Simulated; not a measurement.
# Dielectric function and optical constants of InP

What colour and refractive index does InP have at this level of theory? The cell comes from an older database entry, whose edges can differ from later determinations, mostly by under a per cent.

Program: an electronic-structure code. Level of theory: DFT, PBE, plane-wave PAW, default files, scalar-relativistic, independent-particle optical response without local fields. Results are calculated unless marked as measured.

The database entry behind the starting cell differs from later determinations by our own check (0.1 to 0.3 % short, probably kX units), so it need not match the best structure at ambient conditions.

## 1. Starting point

Symmetry: F-43m, No. 216, cubic system. The conventional cell has a = 5.861 Å, b = 5.861 Å, c = 5.861 Å, α = 90.00°, β = 90.00°, γ = 90.00°. Nearest to In lie 4 P at 2.54 Å. Nearest to P lie 4 In at 2.54 Å. Farther neighbours are not listed.

## 2. Ground state and bands

First the ground state: is it a metal or has it a gap?

This step: DFT, PBE, plane-wave PAW, default files, scalar-relativistic, ground state.

Input file input.yaml:

```yaml
crystal:
  lattice:
    - [0.0, 2.9305, 2.9305]
    - [2.9305, 0.0, 2.9305]
    - [2.9305, 2.9305, 0.0]
  atoms:
    - { symbol: In, position: [0.0, 0.0, 0.0] }
    - { symbol: P, position: [0.75, 0.75, 0.75] }
kpoints:
  mp_grid: { grid: [7, 7, 7] }
  band_path:
    path:
      - [[0.0, 0.0, 0.0], [0.5, 0.0, 0.5], [0.5, 0.25, 0.75], [0.375, 0.375, 0.75], [0.0, 0.0, 0.0], [0.5, 0.5, 0.5], [0.625, 0.25, 0.625], [0.5, 0.25, 0.75], [0.5, 0.5, 0.5], [0.375, 0.375, 0.75]]
      - [[0.625, 0.25, 0.625], [0.5, 0.0, 0.5]]
    npoints: 6
scf:
  occupations: { method: fermi_dirac, width: 0.05 }
  n_extra_bands: 6
hamiltonian:
  xc: pbe
  pseudopotentials: { kind: paw }
output:
  forces: true
  stress: true
  populations: true
  write_bands: true
  write_density: true
  write_potential: true
  elf: true
  volumetric_format: npy
```

Started as:

```console
$ dft run input.yaml --threads 4 --pin off --max-ram 8192MiB --backend cpu --events-out ev --progress --plain --runs-dir out
```

Numbers of over 12 decimals in the logs are rounded to 6 here.

What it wrote:

```text
scf.n_extra_bands = 6 over 9 filled bands (N_el = 18.0): the run solves 15 bands
Engine: dft, aarch64-unknown-linux-gnu
Pseudopotentials: kind: paw
Pseudopotential: In, paw, valence charge 13, recommended cutoff 420 eV (normal), In.paw
Pseudopotential: P, paw, valence charge 5, recommended cutoff 420 eV (normal), P.paw
Functional definition: PBE
  parameter kappa = 0.804
  parameter beta = 0.066725
  exchange = pbe_x(kappa = kappa, mu = beta*pi^2/3)
  correlation = pbe_c(beta = beta)
Crystal: 2 atoms, lattice volume = 50.333 Å³
Basis set: ecut = 420 eV, 941 PW (Γ), exchange–correlation on 60×60×60 points (8 copies of the dense FFT grid, shifted against one another)
Bands: 15, of which v1, the nominal top of the filled ones, is band 9 counted from 1 (8 counted from 0)
Symmetry: 24 space group operations
Space group: F-43m (ITA 216), of the structure as read, at distance tolerance 3.7e-5 Å
k-points: 20 of 343 (time reversal used)
Non-local potential: In, projectors of the file, l = 0: 2, l = 1: 2, l = 2: 2, l = 3: 2
Non-local potential: P, projectors of the file, l = 0: 2, l = 1: 2, l = 2: 2
PAW form: soft (Blöchl's): semilocal exchange-correlation on the pseudo side does not see the compensation charge
PAW one-centre angular grid: In, 590 points (default); XC on 64 Gauss nodes
PAW one-centre angular grid: P, 110 points (default); XC on 64 Gauss nodes
Initial density: superposition of atomic densities (neutral atoms: chi_scale 0, normalization atom), corrected by the library's trained network
Initial wavefunctions: pseudopotential atomic-orbital guess
Functional: x = pbe(κ = 0.804, μ = 0.219515), c = pbe(β = 0.066725)
SCF iter   1: F=—  HF=-6353.980146 eV  |F-HF|=—  |Δ(HF+E_count)|=         —  Δρ=2.08e-3  dr2=4.21e-3  ethr=1.77e-3  ⟨swp⟩=6.4  Hψ=1922  notcnv=0
preconditioner: auto → none  [insulator: Δε(μ)=0.702 eV  Ē_g=16.274 eV  σ=0.050 eV  W_gap=1.00  n_scr=14 (ndim 8)  ℏωp=22.2 eV  f_vac=0.021  D(μ)=0.00/eV (n_scr^D=0)  ε∞_Penn≈2.9]
SCF iter   2: F=—  HF=-6353.978462 eV  |F-HF|=—  |Δ(HF+E_count)|=   1.68e-3  Δρ=1.52e-3  dr2=1.14e-3  ethr=2.34e-5  ⟨swp⟩=2.0  Hψ=709  notcnv=0  defer=24
SCF iter   3: F=—  HF=-6353.978082 eV  |F-HF|=—  |Δ(HF+E_count)|=   3.80e-4  Δρ=5.06e-4  dr2=1.18e-4  ethr=6.35e-6  ⟨swp⟩=2.2  Hψ=443  notcnv=0  defer=24
SCF iter   4: F=—  HF=-6353.978118 eV  |F-HF|=—  |Δ(HF+E_count)|=   3.65e-5  Δρ=2.49e-4  dr2=2.32e-5  ethr=6.55e-7  ⟨swp⟩=2.0  Hψ=453  notcnv=0  defer=24
SCF iter   5: F=—  HF=-6353.978113 eV  |F-HF|=—  |Δ(HF+E_count)|=   5.03e-6  Δρ=4.99e-5  dr2=1.54e-6  ethr=1.29e-7  ⟨swp⟩=2.0  Hψ=441  notcnv=0  defer=24
SCF iter   6: F=—  HF=-6353.978114 eV  |F-HF|=—  |Δ(HF+E_count)|=   3.52e-7  Δρ=2.22e-5  dr2=1.88e-7  ethr=8.57e-9  ⟨swp⟩=3.0  Hψ=497  notcnv=0  defer=24
SCF iter   7: F=-6353.978114 eV  HF=-6353.978114 eV  |F-HF|=1.43e-10  |Δ(HF+E_count)|=   5.63e-8  Δρ=1.22e-6  dr2=4.97e-10  ethr=5.56e-10  ⟨swp⟩=13.6  Hψ=2174  notcnv=0
SCF 1 converged in 7 iterations: F = -6353.978114 eV  dr2 = 4.97e-10
  greatest PAW one-centre occupation: 0.981 electrons in one spin orbital (limit 2), on the In atom at site 0 (counted from 0), in its partial waves of l = 2
NSCF: frozen V_eff on 62 k-points
SCF converged after 7 iterations
Free energy (F): -6353.978114 eV
Harris-Foulkes:  -6353.978114 eV  (|F-HF|=1.43e-10)
Internal energy: -6353.978107 eV  (E = F + TS)
E sigma→0 (E₀):  -6353.978110 eV
Entropy (-TS):   -0.000007 eV (-0.003 meV/atom)
Fermi energy:    7.384358 eV
--- Per-component energies (eV) ---
  E_band       = -52.076903
  E_kinetic    = 313.800539
  E_local      = -1398.269034  (includes V_loc(G=0)·N_el)
  E_nonlocal   = 401.497468
  E_hartree    = 551.633920
  E_xc         = -276.703109
  E_vxc        = -160.009186  (∫ρ·V_xc dr)
  E_paw        = -4725.229633  (= ΣΔE_a)
  E_vpaw       = -312.363996  (= ΣTr[D̂ρ^β])
  E_aug_tail   = 0.000030  (compensation charges beyond the density's cutoff)
  E_ewald      = -1220.708286
  E_smearing   = -0.000007  (= −TS)
  E_closure    = -0.000000  (closes the sum)
  Σ components = -6353.978114   (vs F -6353.978114, Δ=0.00e0)
--- Forces (eV/Å), atoms counted from 1 ---
  atom   1  In    -0.00000000     0.00000000     0.00000000
  atom   2  P      0.00000000    -0.00000000    -0.00000000
  max |Σ_I F_I| component: 1.85e-17 eV/Å
--- Stress (GPa, compression-positive) ---
        3.332923      -0.000000      -0.000000
        0.000000       3.332923       0.000000
       -0.000000       0.000000       3.332923
  P = ⅓ Tr σ = 3.3329 GPa (33.329 kbar)
--- Band table (eV; the first three rows and the last of 20) ---
  k-point 0: bands = [... 5 lower, -4.5189, 6.9981, 6.9981, 6.9981, 7.7129, 11.0863, 11.0863, 11.0863, ... 2 higher]
  k-point 1: bands = [... 5 lower, -4.2869, 5.1858, 6.7632, 6.7632, 8.7348, 11.3313, 11.4321, 11.4321, ... 2 higher]
  k-point 2: bands = [... 5 lower, -3.6567, 3.0537, 6.3400, 6.3400, 8.7392, 11.8418, 11.8418, 12.7336, ... 2 higher]
  k-point 19: bands = [... 5 lower, -2.1352, 1.4362, 3.7492, 4.6444, 10.4256, 11.6957, 12.8855, 13.7816, ... 2 higher]
--- Löwdin populations: 2 sites ---
  site symbol       q [e]
     0     In     12.6943
     1      P      5.2618
  spilling = 0.002442 (of n_electrons = 18.000000)
```

Run time: 1.1 s. Hardware: 4 threads of Arm Neoverse V1, shared host; peak memory 0.32 GiB.

In the SCF lines HF is the Harris–Foulkes energy and dr2 the Hartree energy of the density residual, in eV; the loop may stop once dr2 is under the threshold and the program's other checks hold. Hψ counts applications of the Hamiltonian.

Read-outs, printed or worked out from the files:

| Item | Value |
| --- | --- |
| free energy | -6353.9781 eV |
| Fermi energy | 7.384 eV |
| gap by band count | 0.7148 eV |
| electrons | 18 |
| symmetry operations | 24 |
| pressure | 3.333 GPa |
| volume | 50.33 Å³ |
| gap on the path | 0.7148 eV |
| least direct gap on the path | 0.7148 eV |

There is a gap, 0.71 eV on the path, so no carriers' term is needed. The cell is left with a pressure of 3.3 GPa, as it stands unrelaxed at this level.

The electronic bands at the labelled points (eV, zero at the Fermi level; v1 is the highest filled band, c1 the lowest empty one):

| point | v4 | v3 | v2 | v1 | c1 | c2 | c3 | c4 |
| --- | --- | --- | --- | --- | --- | --- | --- | --- |
| Γ | -11.90 | -0.39 | -0.39 | -0.39 | 0.33 | 3.70 | 3.70 | 3.70 |
| halfway | -11.00 | -3.72 | -1.79 | -1.79 | 2.10 | 2.75 | 5.99 | 5.99 |
| X | -9.53 | -6.13 | -2.71 | -2.71 | 1.38 | 1.88 | 8.82 | 9.20 |
| halfway | -9.49 | -6.06 | -3.04 | -3.03 | 2.30 | 2.72 | 7.27 | 7.35 |
| W | -9.45 | -5.98 | -3.34 | -3.30 | 3.90 | 3.99 | 5.18 | 5.82 |
| halfway | -9.50 | -5.98 | -3.59 | -2.75 | 2.75 | 4.03 | 6.00 | 6.53 |
| K | -9.54 | -5.99 | -3.69 | -2.33 | 1.98 | 4.00 | 7.12 | 7.15 |
| halfway | -10.92 | -4.18 | -2.39 | -0.96 | 2.45 | 4.30 | 4.61 | 4.82 |
| Γ | -11.90 | -0.39 | -0.39 | -0.39 | 0.33 | 3.70 | 3.70 | 3.70 |
| halfway | -11.23 | -3.83 | -0.94 | -0.94 | 1.41 | 4.40 | 4.40 | 4.93 |
| L | -10.18 | -6.12 | -1.36 | -1.36 | 1.12 | 4.42 | 4.42 | 6.72 |
| halfway | -9.93 | -5.96 | -2.88 | -1.76 | 2.29 | 4.11 | 5.39 | 6.58 |
| U | -9.54 | -5.99 | -3.69 | -2.33 | 1.98 | 4.00 | 7.12 | 7.15 |
| halfway | -9.50 | -5.98 | -3.59 | -2.75 | 2.75 | 4.03 | 6.00 | 6.53 |
| W | -9.45 | -5.98 | -3.34 | -3.30 | 3.90 | 3.99 | 5.18 | 5.82 |
| halfway | -9.86 | -5.93 | -3.08 | -2.02 | 2.79 | 3.79 | 5.49 | 6.84 |
| L | -10.18 | -6.12 | -1.36 | -1.36 | 1.12 | 4.42 | 4.42 | 6.72 |
| halfway | -9.93 | -5.96 | -2.88 | -1.76 | 2.29 | 4.11 | 5.39 | 6.58 |
| K | -9.54 | -5.99 | -3.69 | -2.33 | 1.98 | 4.00 | 7.12 | 7.15 |
| jump to U | -9.54 | -5.99 | -3.69 | -2.33 | 1.98 | 4.00 | 7.12 | 7.15 |
| halfway | -9.51 | -6.10 | -3.13 | -2.61 | 1.66 | 2.49 | 8.00 | 8.31 |
| X | -9.53 | -6.13 | -2.71 | -2.71 | 1.38 | 1.88 | 8.82 | 9.20 |

The electronic bands as a text plot (rows in eV, shown from -8.4 to 6.3 only):

```
    6.0 |    +       +++  +            +     +   +++        +
    5.4 |            ++    ++               +    ++ ++     +
    4.8 |  ++             ++++++      +   ++       +  ++ ++
    4.2 | +           ++++   +++++  +++++++++++++++++ ++++++++
    3.6 |++          ++        +++++               +++        +
    3.0 |  +++      +  +                         +   +
    2.3 |  ++++++  +    + +++++             +++ +     +    ++  +
    1.7 |     ++++++     +     +           +   +       +  +  ++++
    1.1 | +      +              ++ ++++++++             ++
    0.5 |+                        +
   -0.1 |*                        *
   -0.7 | *                  ***** ****
   -1.3 | ***              **  *** *   *****           ****
   -1.9 |    *            *               *****      *** ****
   -2.6 |  ** *****    ***   **     **         **   * *      ****
   -3.2 |          ****    **  *            **   *** *     **  *
   -3.8 |    *         ****           *       **** **        **
   -4.4 |                    **
   -5.0 |     **           **          *
   -5.6 |       *         *             *    **     **      *
   -6.2 |        *********               ****  *****  ****** ****
   -6.9 |
   -7.5 |
   -8.1 |
         Γ       X    W  K        Γ      L     U  W     L   K|U X
```

Electrostatic potential energy in the ac plane of a cell with a along [110], b along [-110] and c along [001] of the cube at fractional y = 0.000, with atoms of In and P within 0.2 Å of it. With pseudopotentials it is smooth inside the atoms' cores, unlike the true potential.

Values in eV, 9 rows by 16 columns, each cell a mean:
```
-33 -18   4  10  10   7  -9 -31 -33 -18   4  10  10   7  -9 -31
 -3   4   9  10  10   9   6  -2  -3   4   9  10  10   9   6  -2
 10  10  10  11  11  11  10  10  10  10  10  11  11  11  10  10
 11  11  11  10  10  11  11  11  11  11  11  10  10  11  11  11
 11  11  10   9   9  10  11  11  11  11  10   9   9  10  11  11
 11  10   4 -14 -19   0   9  11  11  10   4 -14 -19   0   9  11
  8   8  -9 -46 -49 -22   6   8   8   8  -9 -46 -49 -22   6   8
-12  -1  -1 -25 -31  -7   2  -9 -12  -1  -1 -25 -31  -7   2  -9
-35 -22   3   6   6   5 -12 -34 -35 -22   3   6   6   5 -12 -34
```

Valence density in the ac plane of a cell with a along [110], b along [-110] and c along [001] of the cube at fractional y = 0.000, with atoms of In and P within 0.2 Å of it. It is the smooth field of the valence electrons, not physical close to the nuclei.

Ten steps, logarithmic in the rise over the least value, from '0' (0 e/Å³) to '9' (11 e/Å³), each cell a mean:
```
98521011258986311011369
75310000135764210001246
33100000013332100000123
11000000001111000000011
00000000000000000000000
00000000000000000000000
00000000000000000000000
00001111000000001110000
00012222100000012221000
00123333210000123332100
00133333310001233333210
11233113321111343134311
22234224322222343234322
54334444334543344444334
86433333347875333333357
98522222358997322222479
```

[end of part 1 of 2]

[Logs are printed without paths, hosts, clocks, repeated set-up lines and the standing remarks that a program may print on its own settings, such as how far it seeks lower states.]

[Hosts, paths, dates, database ids (printed as entryN), source tags and the programs' standing remarks are cut or masked in the printed files.]
